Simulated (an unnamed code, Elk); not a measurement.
**Energy-loss spectra of In2S (model structure) at finite momentum**

What would EELS show for In2S (model structure) at finite q? The cell was made here by substitution or stacking, whether or not such a phase is known. It was built so: All Tl replaced by In in the P-3m1 structure of Tl2S. The cell is first relaxed with the unnamed code.

Main program and level: Elk 11.2.3 (patched build); DFT, PBE, all-electron APW+lo, Dirac cores, scalar-relativistic bands, linear-response TDDFT with the ALDA kernel, finite momentum transfer.

This is a report of a sequence of runs, with most program output left out.

## (1) Set-up

Symmetry: P-3m1, No. 164, trigonal system. The conventional cell has a = 3.995 Å, b = 3.995 Å, c = 5.980 Å, α = 90.00°, β = 90.00°, γ = 120.00°. Nearest to In lie 3 S at 2.83 Å. S has 6 In at 2.83 Å nearest. All Tl replaced by In in the P-3m1 structure of Tl2S. Farther neighbours and most contacts between anions are not listed.

Structure file:

```cif
data_structure
_symmetry_space_group_name_H-M 'P-3m1'
_symmetry_Int_Tables_number 164
_cell_length_a 3.9946
_cell_length_b 3.9946
_cell_length_c 5.9804
_cell_angle_alpha 90.000
_cell_angle_beta 90.000
_cell_angle_gamma 120.000
_cell_volume 82.65
loop_
_atom_site_label
_atom_site_type_symbol
_atom_site_symmetry_multiplicity
_atom_site_Wyckoff_symbol
_atom_site_fract_x
_atom_site_fract_y
_atom_site_fract_z
_atom_site_occupancy
In1 In 2 d 0.66667 0.33333 0.27420 1
S1 S 1 a 0.00000 0.00000 0.00000 1
```

## (2) Relaxation

Spectra hang on bond lengths, so the cell is first brought to its minimum.

This step: DFT, PBE, plane-wave PAW, default files, scalar-relativistic, relaxation (unnamed code).

Contents of input.yaml:

```yaml
crystal:
  lattice:
    - [3.99463291, 0.0, 0.0]
    - [-1.99731646, 3.45945358, 0.0]
    - [0.0, 0.0, 5.98044219]
  atoms:
    - { symbol: In, position: [0.66666667, 0.33333333, 0.2742] }
    - { symbol: In, position: [0.33333333, 0.66666667, 0.7258] }
    - { symbol: S, position: [0.0, 0.0, 0.0] }
kpoints:
  mp_grid: { grid: [7, 7, 4] }
scf:
  occupations: { method: fermi_dirac, width: 0.05 }
hamiltonian:
  xc: pbe
output:
  forces: true
  stress: true
relax:
  f_tol: 0.02
  max_steps: 50
  cell: {}
```

Launch:

```sh
> dft run input.yaml --threads 2 --pin off --max-ram 5120MiB --backend cpu --events-out ev --progress --plain --runs-dir out
```

Elapsed: 7.2 s, on 2 threads of Arm Neoverse V2, shared host; peak memory 0.36 GiB.

Relaxation path:

| step | energy less that of the first step (eV) | largest force component (eV/Å) | pressure (GPa) | volume (Å³) |
| --- | --- | --- | --- | --- |
| 1 | 0.0000 | 0.3841 | 1.12 | 82.65 |
| 2 | -0.0264 | 0.2132 | -0.74 | 81.88 |
| 3 | -0.0411 | 0.0242 | -0.27 | 81.95 |
| 4 | -0.0470 | 0.0101 | -0.02 | 81.32 |
| 5 | -0.0474 | 0.0023 | 0.00 | 81.23 |
| 6* | -0.0472 | 0.0024 | -0.01 | 81.23 |

Relaxation steps marked * repeat the geometry before them on a plane-wave basis chosen anew for their cell, so energy and pressure can jump there.

The run keeps the 12 symmetry operations that it works with, so distortions that break them were not tested.

| conventional cell, symmetrised | before | after | change |
| --- | --- | --- | --- |
| a (Å) | 3.995 | 4.073 | +2.0 % |
| b (Å) | 3.995 | 4.073 | +2.0 % |
| c (Å) | 5.980 | 5.656 | -5.4 % |
| volume (Å³/atom) | 27.55 | 27.08 | -1.7 % |

The atoms that moved most (Å, as changes of fractional coordinates times the final cell):

| atom | dx | dy | dz | length |
| --- | --- | --- | --- | --- |
| In2 | 0.000 | 0.000 | -0.100 | 0.100 |
| In1 | 0.000 | 0.000 | 0.100 | 0.100 |

The relaxed structure:

```
In S
1.0
     4.07253    0.00000    0.00000
    -2.03626    3.52691    0.00000
     0.00000    0.00000    5.65552
In S
2 1
Direct
  0.66667 0.33333 0.29187
  0.33333 0.66667 0.70813
  0.00000 0.00000 0.00000
```

The relaxation ends with a largest force component of 0.0024 eV/Å and a pressure of -0.01 GPa.

## (3) Ground state

First the ground state: is it a metal or has it a gap?

This step: DFT, PBE, all-electron APW+lo, Dirac cores, scalar-relativistic bands, ground state (Elk 11.2.3 (patched build)).

Contents of elk.in:

```
tasks
  0
  120

xctype
  20

nempty
  10

lorbcnd
  .true.

rgkmax
  7.0

swidth
  0.0018375

maxscl
  100

epsengy
  1e-05

sppath
  './'

avec
  7.6959642375 0.0000000055 0.0000000000
  -3.8479821237 6.6649005336 0.0000000000
  0.0000000000 0.0000000000 10.6873825760

atoms
  2
  'In.in'
  2
  0.6666666667 0.3333333333 0.2918708287   0.000 0.000 0.000
  0.3333333333 0.6666666667 0.7081291713   0.000 0.000 0.000
  'S.in'
  1
  1.0000000000 0.0000000000 0.0000000000   0.000 0.000 0.000

ngridk
  6 6 4

vkloff
  0.0500 0.1500 0.2500
```

Launch:

```sh
> OMP_NUM_THREADS=2 elk
```

Numbers from this step:

- total energy: -12166 Ha
- Fermi energy: 4.775 eV
- DOS at the Fermi level: 0.7545 states/eV/cell

There are states at the Fermi level within the smearing, so the occupations stay smeared.

## (4) Loss at finite momentum

The inverse dielectric function at finite momentum is what electrons and inelastic X-rays measure.

This step: DFT, PBE, all-electron APW+lo, Dirac cores, scalar-relativistic bands, linear-response TDDFT with the ALDA kernel, finite momentum transfer (Elk 11.2.3 (patched build)).

elk.in, as its differences from that of step 3:

```diff
@@ -1,4 +1,12 @@
 tasks
-  0
-  120
+  320
+
+fxctype
+  3
+
+gmaxrf
+  2
+
+vecql
+  0.0000000000 0.0000000000 0.2500000000
 
@@ -17,9 +25,7 @@
 swidth
-  0.0018375
+  0.0110248
 
-maxscl
-  100
-
-epsengy
-  1e-05
+wplot
+  400 100 0
+  0.0 1.10248
```

Launch:

```sh
> OMP_NUM_THREADS=2 elk
```

Read-outs, printed or worked out from the files:

```
centre of weight of the strongest loss peak in the window : 12.37 eV
```

The loss function −Im 1/ε(q,E), q = 0.28 Å⁻¹ has structure finer than the step of the table below, so its rows give means over 1 eV, whole bins alone (the curve runs from 0.075 to 23.8 eV). Peaks (eV: height): 12.4: 1.92, 18.0: 1.03.

|q| = 0.28 Å⁻¹. The momentum lies along (0.00, 0.00, 1.00); shown as far as the bands summed reach, 24 eV; sum at mesh points, not converged in k. The loss function −Im 1/ε(q,E), q = 0.28 Å⁻¹ by energy loss; means over each step:

| energy loss (eV) | loss function −Im 1/ε(q,E), q = 0.28 Å⁻¹ |
| --- | --- |
| 1 | 0.0218 |
| 2 | 0.0443 |
| 3 | 0.0642 |
| 4 | 0.0972 |
| 5 | 0.159 |
| 6 | 0.212 |
| 7 | 0.333 |
| 8 | 0.393 |
| 9 | 0.544 |
| 10 | 0.877 |
| 11 | 1.32 |
| 12 | 1.77 |
| 13 | 1.73 |
| 14 | 1.19 |
| 15 | 0.774 |
| 16 | 0.754 |
| 17 | 0.851 |
| 18 | 0.980 |
| 19 | 0.788 |
| 20 | 0.803 |
| 21 | 0.938 |
| 22 | 0.782 |
| 23 | 0.602 |

## (5) Loss at larger momentum

This step: DFT, PBE, all-electron APW+lo, Dirac cores, scalar-relativistic bands, RPA, finite momentum transfer (Elk 11.2.3 (patched build)).

elk.in, as its differences from that of step 4:

```diff
@@ -4,3 +4,3 @@
 fxctype
-  3
+  1
 
@@ -10,3 +10,3 @@
 vecql
-  0.0000000000 0.0000000000 0.2500000000
+  1.5000000000 0.0000000000 0.0000000000
 
@@ -29,3 +29,3 @@
   400 100 0
-  0.0 1.10248
+  0.0 1.46997
```

Launch:

```sh
> OMP_NUM_THREADS=2 elk
```

|q| = 2.67 Å⁻¹. The momentum lies along (0.87, 0.50, 0.00); shown as far as the bands summed reach, 24 eV; sum at mesh points, not converged in k. Table of loss function −Im 1/ε(q,E), q = 2.67 Å⁻¹ by energy loss; read off at these points:

| energy loss (eV) | loss function −Im 1/ε(q,E), q = 2.67 Å⁻¹ |
| --- | --- |
| 1.0 | 0.00656 |
| 2.0 | 0.0117 |
| 3.0 | 0.0166 |
| 4.0 | 0.0285 |
| 5.0 | 0.0328 |
| 6.0 | 0.0384 |
| 7.0 | 0.0490 |
| 8.0 | 0.0602 |
| 9.0 | 0.0624 |
| 10.0 | 0.0643 |
| 11.0 | 0.0688 |
| 12.0 | 0.0756 |
| 13.0 | 0.0736 |
| 14.0 | 0.0818 |
| 15.0 | 0.109 |
| 16.0 | 0.133 |
| 17.0 | 0.137 |
| 18.0 | 0.149 |
| 19.0 | 0.168 |
| 20.0 | 0.178 |
| 21.0 | 0.185 |
| 21.6 | 0.191 |
| 22.0 | 0.179 |
| 23.0 | 0.179 |

The loss function −Im 1/ε(q,E), q = 2.67 Å⁻¹ has its highest peak at 21.6 eV.

## (6) Outcome

```yaml
centre_of_weight_of_the_strongest_loss_peak_in_the_window: 12.4 eV
```

In words: At q = 0.28 Å⁻¹ the loss function has distinct maxima near 12.5 eV, 18.0 eV and 21.2 eV. Heights and fine structure depend on the k-mesh and the broadening typed. The window ends at 24 eV, and stronger loss can lie above it. Besides steps told in other documents, this task had 2 runs with a known fault of program or setting; those not told in a step above aren't shown.

[Machine, clock and banner lines and Python warnings are left out of the logs.]

[Logs are printed without paths, hosts, clocks, repeated set-up lines and the standing remarks that a program may print on its own settings, such as how far it seeks lower states.]

[Hosts, paths, dates, database ids (printed as entryN), source tags and the programs' standing remarks are cut or masked in the printed files.]
